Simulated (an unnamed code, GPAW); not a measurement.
# FeBiS3 (model structure): what the settings do to the optical spectrum

Settings are changed, step by step, from a base run on FeBiS3 (model structure). The structure is a model built here, which may or may not match a known phase. It was built so: All O replaced by S in the R-3m structure of FeBiO3. The cell is first relaxed with the unnamed code.

Program: GPAW 26.7.0. Level of theory: DFT, LDA, plane-wave PAW (GPAW data sets), scalar-relativistic, RPA, optical limit. Results are calculated unless marked as measured.

### Step 1. The starting structure

The structure is trigonal, space group R-3m (No. 166). Conventional cell: a = 6.796 Å, b = 6.796 Å, c = 8.411 Å, α = 90.00°, β = 90.00°, γ = 120.00°. Nearest to Bi lie 12 S at 3.40 to 3.42 Å. Fe has 6 S at 2.41 Å nearest. Nearest to S lie 2 Fe at 2.41 Å. All O replaced by S in the R-3m structure of FeBiO3. Farther neighbours and most contacts between anions are not listed.

### Step 2. Relaxation

The structure was built or cut out here, so it is relaxed before any spectrum is computed.

This step: DFT, LDA, plane-wave PAW, default files, scalar-relativistic, relaxation (unnamed code).

input.yaml

```yaml
crystal:
  lattice:
    - [3.3981671697, 1.9619327302, 2.8036987]
    - [-3.3981671697, 1.9619327302, 2.8036987]
    - [0.0, -3.9238654604, 2.8036987]
  atoms:
    - { symbol: Bi, position: [0.0, 0.0, 0.0] }
    - { symbol: Fe, position: [0.5, 0.5, 0.5], spin: 3.0 }
    - { symbol: S, position: [0.5, 0.5, 0.0] }
    - { symbol: S, position: [0.5, 0.0, 0.5] }
    - { symbol: S, position: [0.0, 0.5, 0.5] }
magnetization:
  spin_polarized: true
kpoints:
  mp_grid: { grid: [5, 5, 5] }
scf:
  occupations: { method: fermi_dirac, width: 0.05 }
hamiltonian:
  xc: lda
output:
  forces: true
  stress: true
relax:
  f_tol: 0.02
  max_steps: 50
  cell: {}
```

Launch:

```
$ dft run input.yaml --threads 1 --pin off --max-ram 4096MiB --backend cpu --events-out ev --progress --plain --runs-dir out
```

Numbers of over 12 decimals in the logs are rounded to 6 here.

What it wrote:

```text
Engine: dft, aarch64-unknown-linux-gnu
Pseudopotentials: kind: paw
Pseudopotential: Bi, paw, valence charge 15, recommended cutoff 420 eV (normal), Bi.paw
Pseudopotential: Fe, paw, valence charge 16, recommended cutoff 420 eV (normal), Fe.paw
Pseudopotential: S, paw, valence charge 6, recommended cutoff 420 eV (normal), S.paw
Functional definition: SPW92
[...]
cell:  # Å, volume = 87.2824 Å³
    - [3.137219, 1.811274, 2.560039]
    - [-3.137219, 1.811274, 2.560039]
    - [0, -3.622548, 2.560039]
  atoms:
    - { symbol: Bi, position: [0, 0, 0] }
    - { symbol: Fe, position: [0.500000, 0.500000, 0.500000] }
    - { symbol: S, position: [0.5, 0.5, 0.0] }
    - { symbol: S, position: [0.5, 0.0, 0.5] }
    - { symbol: S, position: [0.0, 0.5, 0.5] }
[key lines of the parts left out:]
SCF converged after 7 iterations
Magnetization: 2.2276 μB (25.6138 up, 23.3862 down)
Free energy (F): -19114.686171 eV
Fermi energy:    11.280914 eV
P = ⅓ Tr σ = -0.0027 GPa (-0.027 kbar)
```

Elapsed: 52 s, on 1 thread of Arm Neoverse V2, shared host; peak memory 0.45 GiB.

Step by step:

```
step  energy less that of the first step (eV)  largest force component (eV/Å)  pressure (GPa)  volume (Å³)
   1                                   0.0000                          0.0000          -13.33       112.15
   2                                  -1.1339                          0.0000           -8.71        96.67
   3                                  -1.3373                          0.0000            6.21        82.93
   4                                  -1.4174                          0.0000           -0.04        87.32
  5*                                  -1.4140                          0.0000           -0.05        87.32
   6                                  -1.4140                          0.0000            0.00        87.28
  7*                                  -1.4140                          0.0000            0.00        87.28
```

Relaxation steps marked * repeat the geometry before them on a plane-wave basis chosen anew for their cell, so energy and pressure can jump there.

Forces are held to the 12 operations that the run works with; a distortion that breaks them can't arise in this run.

```
     cell as run  before  after   change
           a (Å)   4.823  4.436   -8.0 %
           b (Å)   4.823  4.436   -8.0 %
           c (Å)   4.823  4.436   -8.0 %
           α (°)   89.60  90.02   +0.5 %
           β (°)   89.60  90.02   +0.5 %
           γ (°)   89.60  90.02   +0.5 %
volume (Å³/atom)   22.43  17.46  -22.2 %
```

Final coordinates:

```cif
data_structure
_symmetry_space_group_name_H-M 'P 1'
_symmetry_Int_Tables_number 1
_cell_length_a 4.4358
_cell_length_b 4.4358
_cell_length_c 4.4358
_cell_angle_alpha 90.022
_cell_angle_beta 90.022
_cell_angle_gamma 90.022
_cell_volume 87.28
loop_
_atom_site_label
_atom_site_type_symbol
_atom_site_fract_x
_atom_site_fract_y
_atom_site_fract_z
_atom_site_occupancy
Bi1 Bi 0.00000 0.00000 0.00000 1
Fe2 Fe 0.50000 0.50000 0.50000 1
S3 S 0.50000 0.50000 0.00000 1
S4 S 0.50000 0.00000 0.50000 1
S5 S 0.00000 0.50000 0.50000 1
```

The relaxation ends with a pressure of 0.00 GPa.

### Step 3. Ground state

The self-consistent density comes first; it also tells whether there is a gap, which decides the occupations and the need for a Drude term.

This step: DFT, LDA, plane-wave PAW (GPAW data sets), scalar-relativistic, ground state (GPAW 26.7.0).

gs.py

```python
from ase import Atoms
from ase.dft.bandgap import bandgap
from gpaw import GPAW, PW, FermiDirac

atoms = Atoms(['Bi', 'Fe', 'S', 'S', 'S'],
              cell=[[3.137218937818, 1.811274198273, 2.560039181088],
                    [-3.137218937818, 1.811274198273, 2.560039181088],
                    [0.000000000000, -3.622548396496, 2.560039181124]],
              scaled_positions=[[1.000000000000, 1.000000000000, 0.000000000000],
                                [0.500000000000, 0.500000000000, 0.500000000000],
                                [0.500000000000, 0.500000000000, 0.000000000000],
                                [0.500000000000, 0.000000000000, 0.500000000000],
                                [0.000000000000, 0.500000000000, 0.500000000000]],
              pbc=[True, True, True])
atoms.set_initial_magnetic_moments([0.0, 3.0, 0.0, 0.0, 0.0])
atoms.calc = GPAW(mode=PW(450), xc='LDA', kpts={'size': (5, 5, 5), 'gamma': True},
                  occupations=FermiDirac(0.05), maxiter=150, txt='gs.txt')
print('energy (eV)', atoms.get_potential_energy())
print('Fermi level (eV)', atoms.calc.get_fermi_level())
print('valence electrons', atoms.calc.get_number_of_electrons())
print('gap (eV)', bandgap(atoms.calc, output=None)[0])
print('direct gap (eV)', bandgap(atoms.calc, direct=True, output=None)[0])
print('moments', atoms.get_magnetic_moments().round(3).tolist())
atoms.calc.write('gs.gpw')
```

Launch:

```
$ OMP_NUM_THREADS=1 python gs.py
```

What it wrote:

```text
__  _  _
 | _ |_)|_||  |
 |__||  | ||/\| - 26.7.0

Versions:
  Python: 3.12.14
  ASE:    3.29.0
  Numpy:  2.5.5
  Scipy:  1.18.1
  Libxc:  7.0.0

Input parameters:
  mode=PW(ecut=450.000000),
  kpts=MonkhorstPack(size=(5, 5, 5), gamma=True),
  maxiter=150,
  occupations=Occupations(name='fermi-dirac', width=0.05, fixmagmom=False),
  xc=XC(name='LDA')

Diagonalizing LCAO Hamiltonian
Converting LCAO to pw mode

[...]
|         16 |         6.471 |     1.000 |         6.992 |     1.000 |
[...]
|         28 |        12.999 |     0.000 |        13.109 |     0.000 |
|         29 |        14.819 |     0.000 |        15.183 |     0.000 |

No gap
No difference between direct/indirect transitions

--- standard output ---
energy (eV) -29.743069
Fermi level (eV) 8.244288
valence electrons 41.0
gap (eV) 0.0
direct gap (eV) 0.0
moments [-0.038, 1.619, 0.124, 0.124, 0.124]
[key lines of the parts left out:]
Converged in 15 steps
Free energy:     -29.763794
dipole moment: (0.000000, -0.000000, -54.591983)  # |e|*Ang
```

Numbers from this step:

| Quantity | Value |
| --- | --- |
| energy | -29.74 eV |
| Fermi energy | 8.244 eV |
| electrons | 41 |
| site moments | -0.038, 1.619, 0.124, 0.124, 0.124 μB |

There are states at the Fermi level within the smearing, so the occupations stay smeared and the carriers get a Drude term.

### Step 4. Bands for the response

The response needs many more empty bands than the density does.

This step: DFT, LDA, plane-wave PAW (GPAW data sets), scalar-relativistic, bands at fixed density (GPAW 26.7.0).

nscf.py

```python
from ase.dft.bandgap import bandgap
from gpaw import GPAW, FermiDirac

calc = GPAW('gs.gpw').fixed_density(kpts={'size': (8, 8, 8), 'gamma': True}, nbands=57, convergence={'bands': 51},
                                    occupations=FermiDirac(0.05), txt='nscf.txt')
print('gap (eV)', bandgap(calc, output=None)[0])
print('direct gap (eV)', bandgap(calc, direct=True, output=None)[0])
print('top band over the Fermi level (eV)', min(calc.get_eigenvalues(kpt=k)[50] for k in range(len(calc.get_ibz_k_points()))) - calc.get_fermi_level())
calc.write('full.gpw', mode='all')
```

Launch:

```
$ OMP_NUM_THREADS=1 python nscf.py
```

What it wrote:

```text
Diagonalizing LCAO Hamiltonian
Converting LCAO to pw mode
convergence criteria:
- Maximum integral of absolute [eigenst]ate change: 4e-08 eV^2 / valence electron
maximum number of iterations: 150

SCF iterations
|iter     |      energy | eigst |  dens |  magmom |
|iter:   1||             | +3.18 |       |  +2.2263|
|iter:   2||             | +2.06 |       |  +2.2263|
|iter:   3||             | +1.43 |       |  +2.2263|
[...]
[... 30 further cycles ...]
[...]
|iter:  48||             | -7.33 |       |  +2.2263|
|iter:  49||             | -7.32 |       |  +2.2263|
|iter:  50||             | -7.44c|       |  +2.2263|
SCF steps: 50
  __  _  _
 | _ |_)|_||  |
 |__||  | ||/\| - 26.7.0

Versions:
  Python: 3.12.14
  ASE:    3.29.0
  Numpy:  2.5.5
  Scipy:  1.18.1
  Libxc:  7.0.0

Input parameters:
  mode=PW(ecut=450.000000),
  convergence={'bands': 51},
  gpts=array([24, 24, 24]),
  kpts=MonkhorstPack(size=(8, 8, 8), gamma=True),
  maxiter=150,
  nbands=57,
  occupations=Occupations(name='fermi-dirac', width=0.05, fixmagmom=False),
  parallel={},
  xc=XC(name='LDA')

--- standard output ---
gap (eV) 0.0
direct gap (eV) 0.0
top band over the Fermi level (eV) 17.697792
```

### Step 5. Dielectric function, RPA

Transitions between filled and empty bands, summed over the zone, give the optical response, so mesh, band count and broadening shape it.

The induced potential is part of this response.

This step: DFT, LDA, plane-wave PAW (GPAW data sets), scalar-relativistic, RPA, optical limit (GPAW 26.7.0).

df.py

```python
from gpaw.response.df import DielectricFunction

df = DielectricFunction('full.gpw', frequencies={'type': 'nonlinear', 'domega0': 0.03, 'omega2': 8},
                        ecut=50,
                        eta=0.1,
                        nbands=51,
                        rate=0.1,
                        txt='df.txt')
for direction in ['x', 'z']:
    df.get_dielectric_function(xc='RPA', direction=direction, filename=f'df_{direction}.csv')
```

Launch:

```
$ OMP_NUM_THREADS=1 python df.py
```

What it wrote:

```text
Using integrator: PointIntegrator
NonLinearFrequencyDescriptor(from 0.000 to 43.870 eV, 448 points)
Nonperiodic BCs:  [False False False]
Using integrator: PointIntegrator
NonLinearFrequencyDescriptor(from 0.000 to 43.870 eV, 448 points)
Nonperiodic BCs:  [False False False]
Using integrator: PointIntegrator

Calculating chi0 body with:
    Ground state adapter containing:
    Number of spins: 2
    Number of kpoints: 512
    Number of irreducible kpoints: 65
    Number of completely occupied states: 15
    Number of partially occupied states: 23

[...]
Integral kind: spectral function wings

Calculating drude chi0 with:
    Number of frequency points:448
    Plasma frequency decay rate: 0.1 eV

    Ground state adapter containing:
    Number of spins: 2
    Number of kpoints: 512
    Number of irreducible kpoints: 65
    Number of completely occupied states: 15
    Number of partially occupied states: 23

Symmetries of q_c:
    Direct symmetries (Uq -> q): 12
    Indirect symmetries (TUq -> q): 0
In total 12 allowed symmetries.

65 groups of equivalent kpoints. 87.3046875% reduction.

Integral kind: intraband
Plasma frequency:
[[6.7 -0.j 0.  +0.j 0.  +0.j]
 [0.  +0.j 6.7 -0.j 0.  +0.j]
 [0.  +0.j 0.  +0.j 6.71-0.j]]
```

Sum at mesh points, not converged in k. Table of Im ε, E ∥ x or z by photon energy; read off at these points:

photon energy (eV), Im ε, E ∥ x or z and a bar:
```
     0.50        153 ##############################
     1.00         50 ##########
     1.50         28 #####
     2.00         22 ####
     2.50         13 ##
     3.00         13 ##
     3.50         12 ##
     4.00          9 #
     4.50          7 #
     5.00          5 #
     5.50          4 
     6.00          3 
     6.50          3 
     7.00          4 #
     7.50          4 #
     8.00          5 #
     8.50          5 #
     9.00          4 #
     9.22          5 #
     9.50          4 #
    10.00          4 
    10.50          3 
    11.00          4 
    11.50          3 
    12.00          3 
    12.50          3 
    13.00          3 
    13.50          2 
    14.00          2 
    14.50          3 
    15.00          3 
    15.50          3 
    16.00          3 
    16.50          2 
    17.00          1 
    17.50          1
```

The Im ε, E ∥ x or z has a distinct peak at 1.99 eV. 

### Step 6. Local-field cutoff, 130 eV

Local fields come from the short-wavelength part of the response; the cutoff sets how many plane waves describe it.

df.py

```python
from gpaw.response.df import DielectricFunction

df = DielectricFunction('full.gpw', frequencies={'type': 'nonlinear', 'domega0': 0.03, 'omega2': 8},
                        ecut=130,
                        eta=0.1,
                        nbands=51,
                        rate=0.1,
                        txt='df.txt')
for direction in ['z']:
    df.get_dielectric_function(xc='RPA', direction=direction, filename=f'df_{direction}.csv')
```

Launch:

```
$ OMP_NUM_THREADS=1 python df.py
```

What it wrote:

```text
Using integrator: PointIntegrator
NonLinearFrequencyDescriptor(from 0.000 to 43.870 eV, 448 points)
Nonperiodic BCs:  [False False False]
Using integrator: PointIntegrator
NonLinearFrequencyDescriptor(from 0.000 to 43.870 eV, 448 points)
Nonperiodic BCs:  [False False False]
Using integrator: PointIntegrator

Calculating chi0 body with:
    Ground state adapter containing:
    Number of spins: 2
    Number of kpoints: 512
    Number of irreducible kpoints: 65
    Number of completely occupied states: 15
    Number of partially occupied states: 23

[...]
Integral kind: spectral function wings

Calculating drude chi0 with:
    Number of frequency points:448
    Plasma frequency decay rate: 0.1 eV

    Ground state adapter containing:
    Number of spins: 2
    Number of kpoints: 512
    Number of irreducible kpoints: 65
    Number of completely occupied states: 15
    Number of partially occupied states: 23

Symmetries of q_c:
    Direct symmetries (Uq -> q): 12
    Indirect symmetries (TUq -> q): 0
In total 12 allowed symmetries.

65 groups of equivalent kpoints. 87.3046875% reduction.

Integral kind: intraband
Plasma frequency:
[[6.7 -0.j 0.  +0.j 0.  +0.j]
 [0.  +0.j 6.7 -0.j 0.  +0.j]
 [0.  +0.j 0.  +0.j 6.71-0.j]]
```

The runs together. The Im ε by photon energy; read off at these points:

```
photon energy (eV)  base run  local-field cutoff, 130 eV
               1.0      49.7                        49.7
               2.0      21.7                        21.6
               3.0      12.9                        12.9
               4.0      8.63                        8.67
               5.0      4.76                        4.91
               6.0      3.38                        3.60
               7.0      4.09                        4.04
               8.0      4.89                        4.66
               9.0      4.32                        3.93
               9.2      5.07                        4.59
              10.0      3.56                        3.04
              11.0      3.64                        2.63
              12.0      3.30                        2.45
              13.0      2.62                        2.08
              14.0      2.35                        1.81
              15.0      2.75                        1.67
              16.0      2.98                        1.48
              17.0      1.50                        2.84
```

The Im ε (base run) has a distinct peak at 1.99 eV. 

### Step 7. Carrier damping, 0.4 eV

The Drude term's damping is changed.

df.py

```python
from gpaw.response.df import DielectricFunction

df = DielectricFunction('full.gpw', frequencies={'type': 'nonlinear', 'domega0': 0.03, 'omega2': 8},
                        ecut=50,
                        eta=0.1,
                        nbands=51,
                        rate=0.4,
                        txt='df.txt')
for direction in ['x']:
    df.get_dielectric_function(xc='RPA', direction=direction, filename=f'df_{direction}.csv')
```

Launch:

```
$ OMP_NUM_THREADS=1 python df.py
```

What it wrote:

```text
Using integrator: PointIntegrator
NonLinearFrequencyDescriptor(from 0.000 to 43.870 eV, 448 points)
Nonperiodic BCs:  [False False False]
Using integrator: PointIntegrator
NonLinearFrequencyDescriptor(from 0.000 to 43.870 eV, 448 points)
Nonperiodic BCs:  [False False False]
Using integrator: PointIntegrator

Calculating chi0 body with:
    Ground state adapter containing:
    Number of spins: 2
    Number of kpoints: 512
    Number of irreducible kpoints: 65
    Number of completely occupied states: 15
    Number of partially occupied states: 23

[...]
Integral kind: spectral function wings

Calculating drude chi0 with:
    Number of frequency points:448
    Plasma frequency decay rate: 0.4 eV

    Ground state adapter containing:
    Number of spins: 2
    Number of kpoints: 512
    Number of irreducible kpoints: 65
    Number of completely occupied states: 15
    Number of partially occupied states: 23

Symmetries of q_c:
    Direct symmetries (Uq -> q): 12
    Indirect symmetries (TUq -> q): 0
In total 12 allowed symmetries.

65 groups of equivalent kpoints. 87.3046875% reduction.

Integral kind: intraband
Plasma frequency:
[[6.7 -0.j 0.  +0.j 0.  +0.j]
 [0.  +0.j 6.7 -0.j 0.  +0.j]
 [0.  +0.j 0.  +0.j 6.71-0.j]]
```

The runs together. Im ε against photon energy; read off at these points:

```
photon energy (eV)  base run  carrier damping, 0.4 eV
               1.0      49.6                        -
               2.0      21.6                     24.6
               3.0      12.9                     13.9
               4.0      8.63                     9.04
               5.0      4.75                     4.96
               6.0      3.37                     3.50
               7.0      4.11                     4.19
               8.0      4.87                     4.92
               9.0      4.32                     4.35
               9.2      5.06                     5.10
              10.0      3.57                     3.60
              11.0      3.64                     3.66
              12.0      3.31                     3.32
              13.0      2.62                     2.63
              14.0      2.35                     2.36
              15.0      2.75                     2.76
              16.0      2.98                     2.99
              17.0      1.50                     1.50
```

The Im ε (base run) has a distinct peak at 1.99 eV. 

### Step 8. Outcome

What this shows: The carriers' damping of 0.1 eV is typed, not computed; it shapes the response at the lowest energies. Spin-orbit coupling is left out although heavy atoms are present. The magnetic state comes from one start and need not be the lowest. The curves end at 18 eV, about where the summed bands run out. In this version of GPAW the matrix elements of the optical limit are incomplete, which can lower ε − 1 by up to a tenth where first-row anions or d states rule, and shift it by more in d metals. GPAW's carrier term has the form −ωp²/(ω + i·rate)², which damps like twice the rate and fails at low energy, so the curves leave the lowest energies out. In the base run the sum runs over mesh points 0.18 Å⁻¹ apart with no interpolation, so peaks are partly noise of the mesh, and the Drude plasma energy, a sum over the Fermi surface, isn't converged.

[Machine, clock and banner lines and Python warnings are left out of the logs.]

[Logs are printed without paths, hosts, clocks, repeated set-up lines and the standing remarks that a program may print on its own settings, such as how far it seeks lower states.]

[Hosts, paths, dates, database ids (printed as entryN), source tags and the programs' standing remarks are cut or masked in the printed files.]
